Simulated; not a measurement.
**V_I in NaI (Fm-3m), charge +1**

Wanted: the geometry of V_I at charge +1 in NaI (Fm-3m), and the states that it brings. We take a cell of 54 host atoms with 1 I taken out.

Method: plane-wave PAW DFT, PBEsol; relaxation and single points of a defect supercell at fixed charge in a uniform background.

## (1) Starting point

The cell holds 53 atoms: 27 Na and 26 I. Cell: a = 13.582 Å, b = 13.582 Å, c = 13.582 Å, α = 60.0°, β = 60.0°, γ = 60.0°. It derives from NaI (space group Fm-3m). Nearest the centre at fractional (0.500, 0.500, 0.500): Na46 at 3.20 Å, Na50 at 3.20 Å, Na34 at 3.20 Å, Na28 at 3.20 Å, Na44 at 3.20 Å, Na32 at 3.20 Å, I26 at 4.53 Å, I24 at 4.53 Å. The cell carries charge +1.

As a file:

```xyz
53
Lattice="0.0000 9.6039 9.6039 9.6039 0.0000 9.6039 9.6039 9.6039 0.0000" Properties=species:S:1:pos:R:3 pbc="T T T"
Na    0.0000    0.0000    0.0000
I     3.2013    3.2013    3.2013
Na    3.2013    3.2013    0.0000
I     6.4026    6.4026    3.2013
Na    6.4026    6.4026    0.0000
I     9.6039    9.6039    3.2013
Na    3.2013    0.0000    3.2013
I     6.4026    3.2013    6.4026
Na    6.4026    3.2013    3.2013
I     9.6039    6.4026    6.4026
Na    9.6039    6.4026    3.2013
I    12.8052    9.6039    6.4026
Na    6.4026    0.0000    6.4026
I     9.6039    3.2013    9.6039
Na    9.6039    3.2013    6.4026
I    12.8052    6.4026    9.6039
Na   12.8052    6.4026    6.4026
I    16.0065    9.6039    9.6039
Na    0.0000    3.2013    3.2013
I     3.2013    6.4026    6.4026
Na    3.2013    6.4026    3.2013
I     6.4026    9.6039    6.4026
Na    6.4026    9.6039    3.2013
I     9.6039   12.8052    6.4026
Na    3.2013    3.2013    6.4026
I     6.4026    6.4026    9.6039
Na    6.4026    6.4026    6.4026
Na    9.6039    9.6039    6.4026
I    12.8052   12.8052    9.6039
Na    6.4026    3.2013    9.6039
I     9.6039    6.4026   12.8052
Na    9.6039    6.4026    9.6039
I    12.8052    9.6039   12.8052
Na   12.8052    9.6039    9.6039
I    16.0065   12.8052   12.8052
Na    0.0000    6.4026    6.4026
I     3.2013    9.6039    9.6039
Na    3.2013    9.6039    6.4026
I     6.4026   12.8052    9.6039
Na    6.4026   12.8052    6.4026
I     9.6039   16.0065    9.6039
Na    3.2013    6.4026    9.6039
I     6.4026    9.6039   12.8052
Na    6.4026    9.6039    9.6039
I     9.6039   12.8052   12.8052
Na    9.6039   12.8052    9.6039
I    12.8052   16.0065   12.8052
Na    6.4026    6.4026   12.8052
I     9.6039    9.6039   16.0065
Na    9.6039    9.6039   12.8052
I    12.8052   12.8052   16.0065
Na   12.8052   12.8052   12.8052
I    16.0065   16.0065   16.0065
```

Screening for the image-charge correction: ε∞ = 3.48, ε0 = 7.34, from a response run on this crystal (DFPT, PBEsol) at that run's own cell.

The cell's shortest repeat is 13.6 Å.

## (2) Relaxation, PBEsol

Random displacements of about 0.05 Å break the site symmetry at the start, so that the relaxation can reach a distorted minimum if there is one. Forces are taken at one point at (¼, ¼, ¼). The cell holds 1 electron fewer than the neutral one, with a uniform background that keeps it neutral on the whole.

File qp1.relax/input.yaml:

```yaml
crystal:
  lattice:
    - [0.0, 3.20130261, 3.20130261]
    - [3.20130261, 0.0, 3.20130261]
    - [3.20130261, 3.20130261, 0.0]
  atoms:
    - { symbol: Na, position: [0.0, 0.0, 0.0] }
    - { symbol: I, position: [0.5, 0.5, 0.5] }
  supercell: [3, 3, 3]
  defects: [{ vacancy: 27 }]
total_charge: 1
basis:
  ecutwfc: 420
  xc_grid: 2
hamiltonian:
  xc: pbesol
  pseudopotentials: { kind: paw, paw: { folder: soft_1 }, xc_functional: pbe }
kpoints:
  mp_grid: { grid: [1, 1, 1], shift: [0.25, 0.25, 0.25] }
scf:
  occupations: { method: fixed }
  max_iter: 60
output:
  forces: true
  charged_corrections: { epsilon: 3.48, static_epsilon: 7.34 }
relax:
  f_tol: 0.02
  max_steps: 80
  random_displacement: { amplitude: 0.05, seed: 3544 }
checkpoint:
  write: "../qp1.relax.run"
  compress: false
  write_wavefunctions: true
  write_every: 100000
```

The run is started by

```sh
dft run input.yaml --threads 4 --pin off --max-ram 15073MiB --backend cpu --events-out ev --progress --plain --runs-dir out
```

Numbers of over 12 decimals in the logs are rounded to 6 here.

The program printed:

```text
[... repeated set-up lines and file paths are left out, and long positions are rounded to six places ...]
Engine: dft, aarch64-unknown-linux-gnu
Pseudopotentials: kind: paw
Pseudopotential: Na, paw, valence charge 9, recommended cutoff 420 eV (normal), soft_1/Na.paw
Pseudopotential: I, paw, valence charge 17, recommended cutoff 420 eV (normal), soft_1/I.paw
Functional definition: PBEsol
  exchange = pbesol_x
  correlation = pbesol_c
Crystal: 53 atoms, lattice volume = 1771.634 Å³
Basis set: ecut = 420 eV, 34621 PW (Γ), exchange–correlation on 192×192×192 points (8 copies of the dense FFT grid, shifted against one another)
Bands: 411, of which v1, the nominal top of the filled ones, is band 342 counted from 1 (341 counted from 0)
Symmetry: 1 space group operations
k-points: 1
Non-local potential: Na, projectors of the file, l = 0: 3, l = 1: 2, l = 2: 1
Non-local potential: I, projectors of the file, l = 0: 2, l = 1: 2, l = 2: 2, l = 3: 1
PAW form: soft (Blöchl's): semilocal exchange-correlation on the pseudo side does not see the compensation charge
PAW frozen core: Na, regenerated for the run's functional, and the local potential with it (the file was generated under x = pbe(κ = 0.804, μ = 0.219515), c = pbe(β = 0.066725))
PAW frozen core: I, regenerated for the run's functional, and the local potential with it (the file was generated under x = pbe(κ = 0.804, μ = 0.219515), c = pbe(β = 0.066725))
PAW one-centre angular grid: Na, 110 points (default); XC on 64 Gauss nodes
PAW one-centre angular grid: I, 590 points (default); XC on 64 Gauss nodes
Initial density: superposition of atomic densities (chi_scale 0.1, normalization cell, long waves kept (reshape's long-wave potential 0.21 eV rms))
Initial wavefunctions: pseudopotential atomic-orbital guess
Functional: x = pbesol(κ = 0.804, μ = 0.123457), c = pbesol(β = 0.046)
SCF iter   1: F=—  HF=-233191.916701 eV  |F-HF|=—  |Δ(HF+E_count)|=         —  Δρ=6.20e-2  dr2=6.26e1  ethr=3.10e-3  ⟨swp⟩=5.0  Hψ=1107  notcnv=0  defer=67
preconditioner: auto → Resta (q_TF=auto, 2.328 Å⁻¹)  ε∞=3.0  [insulator: Δε(μ)=1.717 eV  Ē_g=9.100 eV  n_scr=338 (ndim 8)  ℏωp=12.7 eV  f_vac=0.027  ε∞_Penn≈3.0]
SCF iter   2: F=—  HF=-233164.992715 eV  |F-HF|=—  |Δ(HF+E_count)|=    2.69e1  Δρ=2.07e-2  dr2=1.02e1  ethr=3.10e-3  ⟨swp⟩=3.0  Hψ=805  notcnv=0  defer=67
SCF iter   3: F=—  HF=-233160.829612 eV  |F-HF|=—  |Δ(HF+E_count)|=    4.16e0  Δρ=5.82e-3  dr2=9.36e-1  ethr=1.49e-3  ⟨swp⟩=3.0  Hψ=539  notcnv=0  defer=67
SCF iter   4: F=—  HF=-233160.578717 eV  |F-HF|=—  |Δ(HF+E_count)|=   2.51e-1  Δρ=1.16e-3  dr2=4.94e-2  ethr=1.37e-4  ⟨swp⟩=4.0  Hψ=692  notcnv=0  defer=67
SCF iter   5: F=—  HF=-233160.590462 eV  |F-HF|=—  |Δ(HF+E_count)|=   1.17e-2  Δρ=4.06e-4  dr2=4.81e-3  ethr=7.23e-6  ⟨swp⟩=4.0  Hψ=565  notcnv=0  defer=67
SCF iter   6: F=—  HF=-233160.592077 eV  |F-HF|=—  |Δ(HF+E_count)|=   1.61e-3  Δρ=1.22e-4  dr2=8.90e-4  ethr=7.03e-7  ⟨swp⟩=4.0  Hψ=670  notcnv=0  defer=67
SCF iter   7: F=—  HF=-233160.594228 eV  |F-HF|=—  |Δ(HF+E_count)|=   2.15e-3  Δρ=3.81e-5  dr2=1.20e-4  ethr=1.30e-7  ⟨swp⟩=4.0  Hψ=615  notcnv=0  defer=67
SCF iter   8: F=—  HF=-233160.594778 eV  |F-HF|=—  |Δ(HF+E_count)|=   5.50e-4  Δρ=1.41e-5  dr2=8.66e-6  ethr=1.75e-8  ⟨swp⟩=4.0  Hψ=680  notcnv=0  defer=67
SCF iter   9: F=-233160.594827 eV  HF=-233160.594824 eV  |F-HF|=3.59e-6  |Δ(HF+E_count)|=   4.60e-5  Δρ=5.94e-6  dr2=9.28e-7  ethr=1.27e-9  ⟨swp⟩=5.0  Hψ=1295  notcnv=0
SCF 1 converged in 9 iterations: F = -233160.594827 eV  dr2 = 9.28e-7
  greatest PAW one-centre occupation: 0.999 electrons in one spin orbital (limit 2), on the Na atom at site 27 (counted from 0), in its partial waves of l = 0
relax step   1: F+E_penalty+E_count = -233160.59482730 eV  Δ(F+E_penalty+E_count) = +0.000e0 eV  max|allowed force component| = 4.541e-1 eV/Å  Δτ_max = 0.0000 Å  (9 SCF iters, dr2 threshold 1.00e-5 eV, accepted)
[... the SCF cycles and remarks between the steps are left out from here to the last step ...]
relax step   2: F+E_penalty+E_count = -233161.02105838 eV  Δ(F+E_penalty+E_count) = -4.262e-1 eV  max|allowed force component| = 1.618e-1 eV/Å  Δτ_max = 0.1966 Å  (6 SCF iters, dr2 threshold 1.29e-5 eV, accepted)
relax step   3: F+E_penalty+E_count = -233161.09249772 eV  Δ(F+E_penalty+E_count) = -7.144e-2 eV  max|allowed force component| = 3.967e-2 eV/Å  Δτ_max = 0.1329 Å  (7 SCF iters, dr2 threshold 1.64e-6 eV, accepted)
SCF iter   1: F=—  HF=-233161.103225 eV  |F-HF|=—  |Δ(HF+E_count)|=         —  Δρ=1.13e-3  dr2=1.65e-2  ethr=2.42e-5  ⟨swp⟩=6.0  Hψ=807  notcnv=0  defer=67
SCF iter   2: F=—  HF=-233161.097891 eV  |F-HF|=—  |Δ(HF+E_count)|=   5.33e-3  Δρ=5.75e-4  dr2=3.76e-3  ethr=2.41e-6  ⟨swp⟩=2.0  Hψ=643  notcnv=0  defer=67
SCF iter   3: F=—  HF=-233161.096326 eV  |F-HF|=—  |Δ(HF+E_count)|=   1.57e-3  Δρ=5.96e-5  dr2=7.20e-5  ethr=5.50e-7  ⟨swp⟩=2.0  Hψ=695  notcnv=0  defer=67
SCF iter   4: F=—  HF=-233161.095090 eV  |F-HF|=—  |Δ(HF+E_count)|=   1.24e-3  Δρ=1.71e-5  dr2=6.55e-6  ethr=1.05e-8  ⟨swp⟩=2.0  Hψ=693  notcnv=0  defer=67
SCF iter   5: F=—  HF=-233161.095100 eV  |F-HF|=—  |Δ(HF+E_count)|=   9.96e-6  Δρ=3.65e-6  dr2=6.29e-7  ethr=9.58e-10  ⟨swp⟩=2.0  Hψ=538  notcnv=0  defer=67
SCF iter   6: F=—  HF=-233161.095102 eV  |F-HF|=—  |Δ(HF+E_count)|=   1.40e-6  Δρ=1.40e-6  dr2=1.29e-7  ethr=1.46e-11  ⟨swp⟩=4.0  Hψ=1324  notcnv=0
SCF iter   7: F=-233161.095102 eV  HF=-233161.095102 eV  |F-HF|=1.59e-8  |Δ(HF+E_count)|=   3.34e-7  Δρ=4.21e-7  dr2=9.40e-9  ethr=1.46e-11  ⟨swp⟩=4.0  Hψ=1175  notcnv=0
SCF 4 converged in 7 iterations: F = -233161.095102 eV  dr2 = 9.40e-9
relax step   4: F+E_penalty+E_count = -233161.09510220 eV  Δ(F+E_penalty+E_count) = -2.604e-3 eV  max|allowed force component| = 2.062e-3 eV/Å  Δτ_max = 0.0244 Å  (7 SCF iters, accepted)
NSCF: frozen V_eff on 1 k-points
the band table was solved once a step of the walk had ended and its energy, with any forces and stress, was formed, with the checks that follow a solve (1884 applications of the Hamiltonian). They found nothing against the state; [...]
SCF converged after 7 iterations
Free energy (F): -233161.095102 eV
Harris-Foulkes:  -233161.095102 eV  (|F-HF|=1.59e-8)
Internal energy: -233161.095102 eV  (E = F + TS)
E sigma→0 (E₀):  -233161.095102 eV
Fermi energy:    3.031867 eV
--- Per-component energies (eV) ---
  E_band       = -16122.862532
  E_kinetic    = 7210.068076
  E_local      = -98843.254845  (includes V_loc(G=0)·N_el)
  E_nonlocal   = 10613.457958
  E_hartree    = 40152.396394
  E_xc         = -3766.667911
  E_vxc        = -4151.291042  (∫ρ·V_xc dr)
  E_paw        = -129990.214838  (= ΣΔE_a)
  E_vpaw       = -11256.569147  (= ΣTr[D̂ρ^β])
  E_aug_tail   = -0.063600  (compensation charges beyond the density's cutoff)
  E_ewald      = -58549.008601
  E_core_change = 12.192265  (= ΣΔE_core)
  E_smearing   = -0.000000  (= −TS)
  E_closure    = 0.000000  (closes the sum)
  E_deformation_potential = 10.247309  (in the stress; not in F)
  Σ components = -233161.095102   (vs F -233161.095102, Δ=0.00e0)
--- Forces (eV/Å), atoms counted from 1 ---
  atom   1  Na    -0.00000790     0.00018773    -0.00002309
  atom   2  I     -0.00010594    -0.00040094    -0.00007525
  [... 9 atoms left out ...]
  atom  12  I     -0.00014379     0.00010042     0.00058297
  [... 3 atoms left out ...]
  atom  16  I     -0.00110722     0.00013287     0.00008958
  [... 11 atoms left out ...]
  atom  28  Na     0.00004753    -0.00008769     0.00104955
  atom  29  I     -0.00054215    -0.00041626     0.00021188
  [... 1 atom left out ...]
  atom  31  I      0.00017158    -0.00014540    -0.00022549
  atom  32  Na    -0.00034534     0.00181133     0.00004575
  [... 1 atom left out ...]
  atom  34  Na    -0.00033658    -0.00074161    -0.00100171
  [... 9 atoms left out ...]
  atom  44  Na     0.00046121     0.00064822    -0.00008742
  [... 1 atom left out ...]
  atom  46  Na    -0.00014629    -0.00206214     0.00028659
  [... 3 atoms left out ...]
  atom  50  Na    -0.00050419    -0.00000680    -0.00099368
  [... 3 atoms left out ...]
  max |Σ_I F_I| component: 2.87e-6 eV/Å
--- Charged-cell corrections in eV (Makov–Payne, q = +1.000 e, ε = 7.340) ---
  F (periodic)     = -233161.095102  (uncorrected; the corrections below are reported, never added to it)
  E_corr1          = +0.234139  (monopole, q²α_M/2εL)
  F Makov-Payne    = -233160.860963  (F + E_corr1; no measured alignment; for a localised charge, not one spread in a band: unchecked)
  no potential alignment in this run, which stands beside a crystal: run the host's input off dft write-host-input, and read the two finished runs by dft place-levels (neither reads a slab, a wire or a sheet, whose cell leaves a vacuum)
--- Band table (eV) ---
  k-point 0: bands = ["-47.2339", "-47.2338", "-47.2337", "-47.2337", [... 403 left out ...] "10.8885", "10.8888", "10.9719", "10.9723"]
--- Relaxed structure (4 steps of the walk, 4 accepted, 0 SCFs on fresh bases) ---
  F+E_penalty+E_count = -233161.09510220 eV   max|allowed force component| = 2.062e-3 eV/Å
  atoms:
    - { symbol: Na, position: [0.000169, -0.000574, -0.000158] }
    - { symbol: I, position: [0.166629, 0.165722, 0.166216] }
    [... 9 atoms left out ...]
    - { symbol: I, position: [0.172112, 0.499433, 0.827881] }
    [... 3 atoms left out ...]
    - { symbol: I, position: [0.172024, 0.827572, 0.499871] }
    [... 11 atoms left out ...]
    - { symbol: Na, position: [0.319865, 0.319074, 0.680203] }
    - { symbol: I, position: [0.500194, 0.499376, 0.827659] }
    [... 1 atom left out ...]
    - { symbol: I, position: [0.500185, 0.827454, 0.171827] }
    - { symbol: Na, position: [0.319731, 0.679823, 0.319565] }
    [... 1 atom left out ...]
    - { symbol: Na, position: [0.319936, 0.679769, 0.680078] }
    [... 9 atoms left out ...]
    - { symbol: Na, position: [0.680466, 0.319225, 0.319447] }
    [... 1 atom left out ...]
    - { symbol: Na, position: [0.680557, 0.318922, 0.680197] }
    [... 3 atoms left out ...]
    - { symbol: Na, position: [0.680523, 0.679723, 0.319526] }
    [... 3 atoms left out ...]
```

It took 2.8 min on 4 threads of Arm Neoverse V1, shared host; peak memory 3.9 GiB.

Step by step:

```csv
step,energy less that of the first step (eV),largest force component (eV/Å)
1,0.0000,0.4541
2,-0.4262,0.1618
3,-0.4977,0.0397
4,-0.5003,0.0021
```

The atoms that moved most (Å, from the sites as typed, ahead of the random displacement, the mean shift of all atoms taken out):

```csv
atom,dx,dy,dz,length
Na46,-0.001,0.263,-0.001,0.263
Na32,0.001,-0.263,0.000,0.263
Na50,0.000,0.000,0.262,0.262
Na28,0.000,0.001,-0.262,0.262
Na34,0.262,0.000,0.001,0.262
Na44,-0.262,-0.001,0.001,0.262
I41,0.002,0.077,0.001,0.077
I14,-0.003,-0.077,-0.003,0.077
```

The largest force component ends at 0.0021 eV/Å, within the tolerance of 0.02 eV/Å. The energy fell by 0.50 eV, counted from the randomly displaced start.

The atoms nearest to the centre after the run:

```csv
atom,distance (Å)
Na34,3.456
Na50,3.460
Na32,3.464
Na46,3.465
Na28,3.468
Na44,3.470
I33,4.447
I29,4.447
I45,4.451
I16,4.452
I31,4.452
I12,4.453
I10,4.457
I26,4.459
I43,4.459
I24,4.460
```

(Part 1 of 2 ends here.)

[Logs are printed without paths, hosts, clocks, repeated set-up lines and the standing remarks that a program may print on its own settings, such as how far it seeks lower states.]

[Hosts, paths, dates, database ids (printed as entryN), source tags and the programs' standing remarks are cut or masked in the printed files.]

[A defect's name tells the site on which it was built; relaxed atoms can leave that site.]

[For some hosts the program warned that the k-mesh of the response run may be too coarse for force constants and the static dielectric constant; such warnings are not shown here.]
